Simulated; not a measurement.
**GaN (F-43m): Sc_Ga, q = 0**

One charge state (0) of a substitutional impurity in GaN (F-43m), run in a cell of 54 host atoms with 1 Ga taken out and 1 Sc put in.

Main program and level: unnamed code; plane-wave PAW DFT, r2SCAN; relaxation and single points of a defect supercell.

### 1. Set-up

The cell holds 54 atoms: 26 Ga, 27 N and 1 Sc. Its edges and angles: a = 9.542 Å, b = 9.542 Å, c = 9.542 Å, α = 60.0°, β = 60.0°, γ = 60.0°. It derives from GaN (space group F-43m). Nearest the centre at fractional (0.333, 0.667, 0.667): Sc35 at 0.00 Å, N30 at 1.95 Å, N18 at 1.95 Å, N34 at 1.95 Å, N36 at 1.95 Å, Ga33 at 3.18 Å, Ga17 at 3.18 Å, Ga29 at 3.18 Å.

Structure file:

```xyz
54
Lattice="0.0000 6.7473 6.7473 6.7473 0.0000 6.7473 6.7473 6.7473 0.0000" Properties=species:S:1:pos:R:3 pbc="T T T"
Ga    0.0000    0.0000    0.0000
N     1.1245    1.1245    1.1245
Ga    2.2491    2.2491    0.0000
N     3.3736    3.3736    1.1245
Ga    4.4982    4.4982    0.0000
N     5.6227    5.6227    1.1245
Ga    2.2491    0.0000    2.2491
N     3.3736    1.1245    3.3736
Ga    4.4982    2.2491    2.2491
N     5.6227    3.3736    3.3736
Ga    6.7473    4.4982    2.2491
N     7.8718    5.6227    3.3736
Ga    4.4982    0.0000    4.4982
N     5.6227    1.1245    5.6227
Ga    6.7473    2.2491    4.4982
N     7.8718    3.3736    5.6227
Ga    8.9964    4.4982    4.4982
N    10.1209    5.6227    5.6227
Ga    0.0000    2.2491    2.2491
N     1.1245    3.3736    3.3736
Ga    2.2491    4.4982    2.2491
N     3.3736    5.6227    3.3736
Ga    4.4982    6.7473    2.2491
N     5.6227    7.8718    3.3736
Ga    2.2491    2.2491    4.4982
N     3.3736    3.3736    5.6227
Ga    4.4982    4.4982    4.4982
N     5.6227    5.6227    5.6227
Ga    6.7473    6.7473    4.4982
N     7.8718    7.8718    5.6227
Ga    4.4982    2.2491    6.7473
N     5.6227    3.3736    7.8718
Ga    6.7473    4.4982    6.7473
N     7.8718    5.6227    7.8718
Sc    8.9964    6.7473    6.7473
N    10.1209    7.8718    7.8718
Ga    0.0000    4.4982    4.4982
N     1.1245    5.6227    5.6227
Ga    2.2491    6.7473    4.4982
N     3.3736    7.8718    5.6227
Ga    4.4982    8.9964    4.4982
N     5.6227   10.1209    5.6227
Ga    2.2491    4.4982    6.7473
N     3.3736    5.6227    7.8718
Ga    4.4982    6.7473    6.7473
N     5.6227    7.8718    7.8718
Ga    6.7473    8.9964    6.7473
N     7.8718   10.1209    7.8718
Ga    4.4982    4.4982    8.9964
N     5.6227    5.6227   10.1209
Ga    6.7473    6.7473    8.9964
N     7.8718    7.8718   10.1209
Ga    8.9964    8.9964    8.9964
N    10.1209   10.1209   10.1209
```

Known beforehand: the electronic dielectric constant, 6.00, and the static one, 10.56, computed on the host (DFPT, PBEsol, on the r2SCAN cell), and a cell off the functional's own equilibrium shifts the ionic part.

The cell's shortest repeat is 9.5 Å.

### 2. Relaxation, r2SCAN

Random displacements of about 0.05 Å break the site symmetry at the start, so that the relaxation can reach a distorted minimum if there is one. Forces are taken on a 2×2×2 shifted mesh.

Contents of q0.relax/input.yaml:

```yaml
crystal:
  lattice:
    - [0.0, 6.74729083, 6.74729083]
    - [6.74729083, 0.0, 6.74729083]
    - [6.74729083, 6.74729083, 0.0]
  atoms:
    - { symbol: Ga, position: [0.0, 0.0, 0.0] }
    - { symbol: "N", position: [0.08333333, 0.08333333, 0.08333333] }
    - { symbol: Ga, position: [0.0, 0.0, 0.33333333] }
    - { symbol: "N", position: [0.08333333, 0.08333333, 0.41666667] }
    - { symbol: Ga, position: [0.0, 0.0, 0.66666667] }
    - { symbol: "N", position: [0.08333333, 0.08333333, 0.75] }
    - { symbol: Ga, position: [0.0, 0.33333333, 0.0] }
    - { symbol: "N", position: [0.08333333, 0.41666667, 0.08333333] }
    - { symbol: Ga, position: [0.0, 0.33333333, 0.33333333] }
    - { symbol: "N", position: [0.08333333, 0.41666667, 0.41666667] }
    - { symbol: Ga, position: [0.0, 0.33333333, 0.66666667] }
    - { symbol: "N", position: [0.08333333, 0.41666667, 0.75] }
    - { symbol: Ga, position: [0.0, 0.66666667, 0.0] }
    - { symbol: "N", position: [0.08333333, 0.75, 0.08333333] }
    - { symbol: Ga, position: [0.0, 0.66666667, 0.33333333] }
    - { symbol: "N", position: [0.08333333, 0.75, 0.41666667] }
    - { symbol: Ga, position: [0.0, 0.66666667, 0.66666667] }
    - { symbol: "N", position: [0.08333333, 0.75, 0.75] }
    - { symbol: Ga, position: [0.33333333, 0.0, 0.0] }
    - { symbol: "N", position: [0.41666667, 0.08333333, 0.08333333] }
    - { symbol: Ga, position: [0.33333333, 0.0, 0.33333333] }
    - { symbol: "N", position: [0.41666667, 0.08333333, 0.41666667] }
    - { symbol: Ga, position: [0.33333333, 0.0, 0.66666667] }
    - { symbol: "N", position: [0.41666667, 0.08333333, 0.75] }
    - { symbol: Ga, position: [0.33333333, 0.33333333, 0.0] }
    - { symbol: "N", position: [0.41666667, 0.41666667, 0.08333333] }
    - { symbol: Ga, position: [0.33333333, 0.33333333, 0.33333333] }
    - { symbol: "N", position: [0.41666667, 0.41666667, 0.41666667] }
    - { symbol: Ga, position: [0.33333333, 0.33333333, 0.66666667] }
    - { symbol: "N", position: [0.41666667, 0.41666667, 0.75] }
    - { symbol: Ga, position: [0.33333333, 0.66666667, 0.0] }
    - { symbol: "N", position: [0.41666667, 0.75, 0.08333333] }
    - { symbol: Ga, position: [0.33333333, 0.66666667, 0.33333333] }
    - { symbol: "N", position: [0.41666667, 0.75, 0.41666667] }
    - { symbol: Sc, position: [0.33333333, 0.66666667, 0.66666667] }
    - { symbol: "N", position: [0.41666667, 0.75, 0.75] }
    - { symbol: Ga, position: [0.66666667, 0.0, 0.0] }
    - { symbol: "N", position: [0.75, 0.08333333, 0.08333333] }
    - { symbol: Ga, position: [0.66666667, 0.0, 0.33333333] }
    - { symbol: "N", position: [0.75, 0.08333333, 0.41666667] }
    - { symbol: Ga, position: [0.66666667, 0.0, 0.66666667] }
    - { symbol: "N", position: [0.75, 0.08333333, 0.75] }
    - { symbol: Ga, position: [0.66666667, 0.33333333, 0.0] }
    - { symbol: "N", position: [0.75, 0.41666667, 0.08333333] }
    - { symbol: Ga, position: [0.66666667, 0.33333333, 0.33333333] }
    - { symbol: "N", position: [0.75, 0.41666667, 0.41666667] }
    - { symbol: Ga, position: [0.66666667, 0.33333333, 0.66666667] }
    - { symbol: "N", position: [0.75, 0.41666667, 0.75] }
    - { symbol: Ga, position: [0.66666667, 0.66666667, 0.0] }
    - { symbol: "N", position: [0.75, 0.75, 0.08333333] }
    - { symbol: Ga, position: [0.66666667, 0.66666667, 0.33333333] }
    - { symbol: "N", position: [0.75, 0.75, 0.41666667] }
    - { symbol: Ga, position: [0.66666667, 0.66666667, 0.66666667] }
    - { symbol: "N", position: [0.75, 0.75, 0.75] }
  host:
    repeats: [3, 3, 3]
    atoms:
      - { symbol: Ga, position: [0.0, 0.0, 0.0] }
      - { symbol: "N", position: [0.25, 0.25, 0.25] }
basis:
  ecutwfc: 500
  xc_grid: 2
hamiltonian:
  xc: r2scan
  pseudopotentials: { kind: paw, paw: { folder: soft_1 } }
kpoints:
  mp_grid: { grid: [2, 2, 2], shift: [0.5, 0.5, 0.5] }
scf:
  occupations: { method: fixed }
  max_iter: 100
output:
  forces: true
  charged_corrections:
    epsilon: 6.0
    static_epsilon: 10.56
    defect_position: [0.333333, 0.666667, 0.666667]
relax:
  f_tol: 0.02
  max_steps: 80
  random_displacement: { amplitude: 0.05, seed: 7945 }
checkpoint:
  write: "../q0.relax.run"
  compress: false
  write_wavefunctions: true
  write_every: 100000
```

Launch:

```console
$ dft run input.yaml --threads 4 --pin off --max-ram 7536MiB --backend cpu --events-out ev --progress --plain --runs-dir out
```

Numbers of over 12 decimals in the logs are rounded to 6 here.

Output:

```text
[... repeated set-up lines and file paths are left out, and long positions are rounded to six places ...]
Engine: dft, aarch64-unknown-linux-gnu
Pseudopotentials: kind: paw
Pseudopotential: Ga, paw, valence charge 13, recommended cutoff 500 eV (meta_gga), soft_1/Ga.paw
Pseudopotential: N, paw, valence charge 5, recommended cutoff 500 eV (meta_gga), soft_1/N.paw
Pseudopotential: Sc, paw, valence charge 11, recommended cutoff 500 eV (meta_gga), soft_1/Sc.paw
Functional definition: r2SCAN
  parameter k0 = 0.174
  parameter k1 = 0.065
  parameter a1 = 4.9479
  exchange = r2scan_x(k0 = k0, k1 = k1, a1 = a1)
  correlation = r2scan_c
Crystal: 54 atoms, lattice volume = 614.353 Å³
Basis set: ecut = 500 eV, 15593 PW (Γ), exchange–correlation on 144×144×144 points (8 copies of the dense FFT grid, shifted against one another)
Bands: 296, of which v1, the nominal top of the filled ones, is band 242 counted from 1 (241 counted from 0)
Symmetry: 1 space group operations
k-points: 4 of 8 (time reversal used)
Non-local potential: Ga, projectors of the file, l = 0: 2, l = 1: 2, l = 2: 3, l = 3: 1
Non-local potential: N, projectors of the file, l = 0: 2, l = 1: 2, l = 2: 1
Non-local potential: Sc, projectors of the file, l = 0: 3, l = 1: 2, l = 2: 3, l = 3: 1
PAW form: soft (Blöchl's): semilocal exchange-correlation on the pseudo side does not see the compensation charge
PAW frozen core: Ga, regenerated for the run's functional (the file was generated under x = pbe(κ = 0.804, μ = 0.219515), c = pbe(β = 0.066725))
PAW frozen core: N, regenerated for the run's functional (the file was generated under x = pbe(κ = 0.804, μ = 0.219515), c = pbe(β = 0.066725))
PAW frozen core: Sc, regenerated for the run's functional (the file was generated under x = pbe(κ = 0.804, μ = 0.219515), c = pbe(β = 0.066725))
PAW one-centre angular grid: Ga, 590 points (default); XC on 160 Gauss nodes
PAW one-centre angular grid: N, 302 points (default); XC on 160 Gauss nodes
PAW one-centre angular grid: Sc, 590 points (default); XC on 224 Gauss nodes
Initial density: superposition of atomic densities (chi_scale 0.1, normalization cell, long waves kept (reshape's long-wave potential 0.08 eV rms))
Initial wavefunctions: pseudopotential atomic-orbital guess
Functional: x = r2scan, c = r2scan; τ floored in thin density (d = 2e-4 eV/Å³)
SCF iter   1: F=—  HF=-111127.051339 eV  |F-HF|=—  |Δ(HF+E_count)|=         —  Δρ=1.16e-1  dr2=7.24e1  dr2_τ=8.05e0  ethr=3.10e-3  ⟨swp⟩=4.0  Hψ=4052  notcnv=0  defer=201
preconditioner: auto → Resta (q_TF=auto, 2.622 Å⁻¹)  ε∞=4.5  [insulator: Δε(μ)=3.309 eV  Ē_g=17.565 eV  n_scr=168 (ndim 8)  ℏωp=32.9 eV  f_vac=0.000  ε∞_Penn≈4.5]
SCF iter   2: F=—  HF=-111111.612977 eV  |F-HF|=—  |Δ(HF+E_count)|=    1.54e1  Δρ=5.20e-2  dr2=1.05e1  dr2_τ=1.01e0  ethr=3.10e-3  ⟨swp⟩=3.0  Hψ=2282  notcnv=0  defer=206
SCF iter   3: F=—  HF=-111112.478912 eV  |F-HF|=—  |Δ(HF+E_count)|=   8.66e-1  Δρ=1.78e-2  dr2=1.53e0  dr2_τ=1.18e-1  ethr=2.17e-3  ⟨swp⟩=2.8  Hψ=2224  notcnv=0  defer=202
SCF iter   4: F=—  HF=-111112.436825 eV  |F-HF|=—  |Δ(HF+E_count)|=   4.21e-2  Δρ=4.01e-3  dr2=7.69e-2  dr2_τ=7.50e-3  ethr=3.17e-4  ⟨swp⟩=2.0  Hψ=1457  notcnv=0  defer=207
SCF iter   5: F=—  HF=-111112.467628 eV  |F-HF|=—  |Δ(HF+E_count)|=   3.08e-2  Δρ=2.09e-3  dr2=1.59e-2  dr2_τ=1.02e-3  ethr=1.59e-5  ⟨swp⟩=2.2  Hψ=1968  notcnv=0  defer=208
SCF iter   6: F=—  HF=-111112.468423 eV  |F-HF|=—  |Δ(HF+E_count)|=   7.96e-4  Δρ=5.28e-4  dr2=1.74e-3  dr2_τ=2.06e-4  ethr=3.28e-6  ⟨swp⟩=2.0  Hψ=1951  notcnv=0  defer=208
SCF iter   7: F=—  HF=-111112.466950 eV  |F-HF|=—  |Δ(HF+E_count)|=   1.47e-3  Δρ=1.42e-4  dr2=8.24e-5  dr2_τ=7.18e-6  ethr=3.60e-7  ⟨swp⟩=2.0  Hψ=2156  notcnv=0  defer=208
SCF iter   8: F=—  HF=-111112.467031 eV  |F-HF|=—  |Δ(HF+E_count)|=   8.16e-5  Δρ=7.05e-5  dr2=2.42e-5  dr2_τ=4.17e-6  ethr=2.07e-9  ⟨swp⟩=4.0  Hψ=3980  notcnv=0
SCF iter   9: F=-111112.467043 eV  HF=-111112.467043 eV  |F-HF|=2.94e-7  |Δ(HF+E_count)|=   1.13e-5  Δρ=2.12e-5  dr2=2.19e-6  dr2_τ=1.65e-7  ethr=2.07e-9  ⟨swp⟩=4.0  Hψ=3731  notcnv=0
SCF 1 converged in 9 iterations: F = -111112.467043 eV  dr2 = 2.19e-6
  greatest PAW one-centre occupation: 0.998 electrons in one spin orbital (limit 2), on the Sc atom at site 34 (counted from 0), in its partial waves of l = 0
relax step   1: F+E_penalty+E_count = -111112.46704293 eV  Δ(F+E_penalty+E_count) = +0.000e0 eV  max|allowed force component| = 2.639e0 eV/Å  Δτ_max = 0.0000 Å  (9 SCF iters, dr2 threshold 1.00e-5 eV, accepted)
[... the SCF cycles and remarks between the steps are left out from here to the last step ...]
relax step   2: F+E_penalty+E_count = -111113.85393882 eV  Δ(F+E_penalty+E_count) = -1.387e0 eV  max|allowed force component| = 9.695e-1 eV/Å  Δτ_max = 0.0877 Å  (6 SCF iters, dr2 threshold 1.00e-4 eV, accepted)
relax step   3: F+E_penalty+E_count = -111114.26154400 eV  Δ(F+E_penalty+E_count) = -4.076e-1 eV  max|allowed force component| = 1.174e-2 eV/Å  Δτ_max = 0.0419 Å  (6 SCF iters, dr2 threshold 5.87e-5 eV, accepted)
iter 1 solved again at ethr=1.50e-9 eV; its pass at ethr=3.10e-3 eV (dr2=7.28e-6 eV) is discarded
SCF iter   1: F=—  HF=-111114.261548 eV  |F-HF|=—  |Δ(HF+E_count)|=         —  Δρ=3.64e-5  dr2=7.27e-6  dr2_τ=6.31e-7  ethr=1.50e-9  ⟨swp⟩=1.0  Hψ=2996  notcnv=0  defer=208
SCF iter   2: F=—  HF=-111114.261548 eV  |F-HF|=—  |Δ(HF+E_count)|=   4.36e-7  Δρ=1.78e-5  dr2=1.89e-6  dr2_τ=9.80e-8  ethr=1.50e-9  ⟨swp⟩=2.0  Hψ=1933  notcnv=0  defer=208
SCF iter   3: F=—  HF=-111114.261549 eV  |F-HF|=—  |Δ(HF+E_count)|=   7.67e-7  Δρ=1.15e-5  dr2=8.00e-7  dr2_τ=1.39e-8  ethr=3.91e-10  ⟨swp⟩=3.0  Hψ=1937  notcnv=0  defer=208
SCF iter   4: F=-111114.261549 eV  HF=-111114.261549 eV  |F-HF|=6.96e-9  |Δ(HF+E_count)|=   5.07e-7  Δρ=2.26e-6  dr2=2.74e-8  dr2_τ=4.15e-9  ethr=2.07e-11  ⟨swp⟩=2.0  Hψ=4096  notcnv=0
SCF 4 converged in 4 iterations: F = -111114.261549 eV  dr2 = 2.74e-8
relax step   4: F+E_penalty+E_count = -111114.26154913 eV  Δ(F+E_penalty+E_count) = -5.137e-6 eV  max|allowed force component| = 1.162e-2 eV/Å  Δτ_max = 0.0000 Å  (4 SCF iters, accepted)
NSCF: frozen V_eff on 4 k-points
the band table was solved once a step of the walk had ended and its energy, with any forces and stress, was formed, with the checks that follow a solve (4629 applications of the Hamiltonian). They found nothing against the state; [...]
iter 1 solved again at ethr=5.71e-12 eV; its pass at ethr=3.10e-3 eV (dr2=2.77e-8 eV) is discarded
SCF iter   1: F=—  HF=-111114.261549 eV  |F-HF|=—  |Δ(HF+E_count)|=         —  Δρ=2.26e-6  dr2=2.74e-8  dr2_τ=4.14e-9  ethr=5.71e-12  ⟨swp⟩=1.0  Hψ=3296  notcnv=0
SCF iter   2: F=-111114.261549 eV  HF=-111114.261549 eV  |F-HF|=3.32e-9  |Δ(HF+E_count)|=   1.72e-9  Δρ=9.44e-7  dr2=5.73e-9  dr2_τ=4.54e-10  ethr=5.65e-12  ⟨swp⟩=3.0  Hψ=3112  notcnv=0
SCF 5 converged in 2 iterations: F = -111114.261549 eV  dr2 = 5.73e-9
NSCF: frozen V_eff on 4 k-points
the band table was solved once a step of the walk had ended and its energy, with any forces and stress, was formed, with the checks that follow a solve (3583 applications of the Hamiltonian). They found nothing against the state; [...]
SCF converged after 2 iterations
Free energy (F): -111114.261549 eV
Harris-Foulkes:  -111114.261549 eV  (|F-HF|=3.32e-9)
Internal energy: -111114.261549 eV  (E = F + TS)
E sigma→0 (E₀):  -111114.261549 eV
Fermi energy:    9.403153 eV
--- Per-component energies (eV) ---
  E_band       = -499.540630
  E_kinetic    = 6602.114178
  E_local      = -37720.853234  (includes V_loc(G=0)·N_el)
  E_nonlocal   = -1203.452386
  E_hartree    = 23706.899403
  E_xc         = -3157.967071
  E_vxc        = -3846.042493  (∫ρ·V_xc dr)
  E_paw        = -56806.481803  (= ΣΔE_a)
  E_vpaw       = -11956.467558  (= ΣTr[D̂ρ^β])
  E_aug_tail   = 0.000481  (compensation charges beyond the density's cutoff)
  E_vtau       = 211.362061  (kinetic-family band-sum trace: ∫τ·v_τ [+ j·A + Jᵃ·Aᵃ] dr)
  E_ewald      = -42516.504676
  E_core_change = -18.016440  (= ΣΔE_core)
  E_smearing   = -0.000000  (= −TS)
  E_closure    = 0.000000  (closes the sum)
  Σ components = -111114.261549   (vs F -111114.261549, Δ=0.00e0)
--- Forces (eV/Å), atoms counted from 1 ---
  atom   1  Ga     0.00605026    -0.00037528    -0.00198960
  atom   2  N     -0.00405519     0.00077891     0.00348906
  [... 14 atoms left out ...]
  atom  17  Ga     0.00576297    -0.00030357    -0.00228475
  atom  18  N     -0.00004818    -0.00462557    -0.00675825
  [... 6 atoms left out ...]
  atom  25  Ga    -0.00219938     0.00750585    -0.00741969
  [... 3 atoms left out ...]
  atom  29  Ga    -0.00001644     0.00183643    -0.00967854
  atom  30  N      0.00060640     0.00266117     0.00138420
  [... 2 atoms left out ...]
  atom  33  Ga    -0.00630876     0.00036815     0.00182787
  atom  34  N      0.00136104     0.00047131     0.00170232
  atom  35  Sc     0.00157766     0.00341905     0.00433631
  atom  36  N     -0.00329306    -0.00026988     0.00256826
  [... 10 atoms left out ...]
  atom  47  Ga    -0.00948811    -0.00059965    -0.00600374
  [... 7 atoms left out ...]
  max |Σ_I F_I| component: 2.90e-3 eV/Å
--- Band table (eV) ---
  k-point 0: bands = ["-39.6359", "-17.4769", "-17.4768", "-17.4766", [... 288 left out ...] "18.7700", "18.7706", "18.8321", "19.0594"]
  k-point 1: bands = ["-39.6359", "-17.4769", "-17.4768", "-17.4766", [... 288 left out ...] "18.4930", "18.5614", "18.5983", "18.9550"]
  [... further k-points left out ...]
--- Relaxed structure (4 steps of the walk, 4 accepted, 0 SCFs on fresh bases) ---
  F+E_penalty+E_count = -111114.26154913 eV   max|allowed force component| = 1.162e-2 eV/Å
  atoms:
    - { symbol: Ga, position: [0.000612, -0.000183, -0.000190] }
    - { symbol: N, position: [0.083951, 0.083159, 0.083211] }
    [... 14 atoms left out ...]
    - { symbol: Ga, position: [-0.001860, 0.666882, 0.666887] }
    - { symbol: N, position: [0.071208, 0.754174, 0.754072] }
    [... 6 atoms left out ...]
    - { symbol: Ga, position: [0.334177, 0.330901, 0.001490] }
    [... 3 atoms left out ...]
    - { symbol: Ga, position: [0.334292, 0.330822, 0.666776] }
    - { symbol: N, position: [0.421420, 0.403920, 0.754026] }
    [... 2 atoms left out ...]
    - { symbol: Ga, position: [0.334139, 0.666876, 0.330760] }
    - { symbol: N, position: [0.421338, 0.754100, 0.403808] }
    - { symbol: Sc, position: [0.333809, 0.666562, 0.666459] }
    - { symbol: N, position: [0.421384, 0.754053, 0.754073] }
    [... 10 atoms left out ...]
    - { symbol: Ga, position: [0.668916, 0.330886, 0.666891] }
    [... 7 atoms left out ...]
```

Wall time 3.6 min (4 threads of Arm Neoverse V2, shared host); peak memory 5.2 GiB; 14 min of CPU time.

The steps of the relaxation:

```csv
step,energy less that of the first step (eV),largest force component (eV/Å)
1,0.0000,2.6393
2,-1.3869,0.9695
3,-1.7945,0.0117
4,-1.7945,0.0116
```

The atoms that moved most (Å, from the sites as typed, ahead of the random displacement, the mean shift of all atoms taken out):

| atom | dx | dy | dz | length |
| --- | --- | --- | --- | --- |
| N34 | -0.057 | -0.058 | 0.056 | 0.099 |
| N18 | 0.058 | -0.057 | -0.056 | 0.099 |
| N30 | -0.057 | 0.057 | -0.057 | 0.098 |
| N36 | 0.057 | 0.057 | 0.056 | 0.098 |
| Ga33 | -0.014 | -0.015 | 0.004 | 0.021 |
| Ga13 | 0.014 | -0.005 | -0.014 | 0.020 |
| Ga5 | 0.015 | -0.014 | -0.004 | 0.020 |
| Ga23 | 0.014 | 0.005 | 0.014 | 0.020 |

The largest force component ends at 0.0116 eV/Å, within the tolerance of 0.02 eV/Å. The energy fell by 1.79 eV, counted from the randomly displaced start.

Neighbours of Sc35 at the end:

```
atom  distance (Å)
 N18         2.046
 N30         2.046
 N34         2.046
 N36         2.047
Ga17         3.199
Ga29         3.200
Ga51         3.200
Ga25         3.200
Ga21         3.200
Ga33         3.200
 Ga5         3.200
Ga47         3.200
Ga13         3.200
Ga31         3.201
Ga23         3.201
Ga53         3.201
```

(Part 1 of 2 ends here.)

[Logs are printed without paths, hosts, clocks, repeated set-up lines and the standing remarks that a program may print on its own settings, such as how far it seeks lower states.]

[Hosts, paths, dates, database ids (printed as entryN), source tags and the programs' standing remarks are cut or masked in the printed files.]

[A defect's name tells the site on which it was built; relaxed atoms can leave that site.]

[For some hosts the program warned that the k-mesh of the response run may be too coarse for force constants and the static dielectric constant; such warnings are not shown here.]
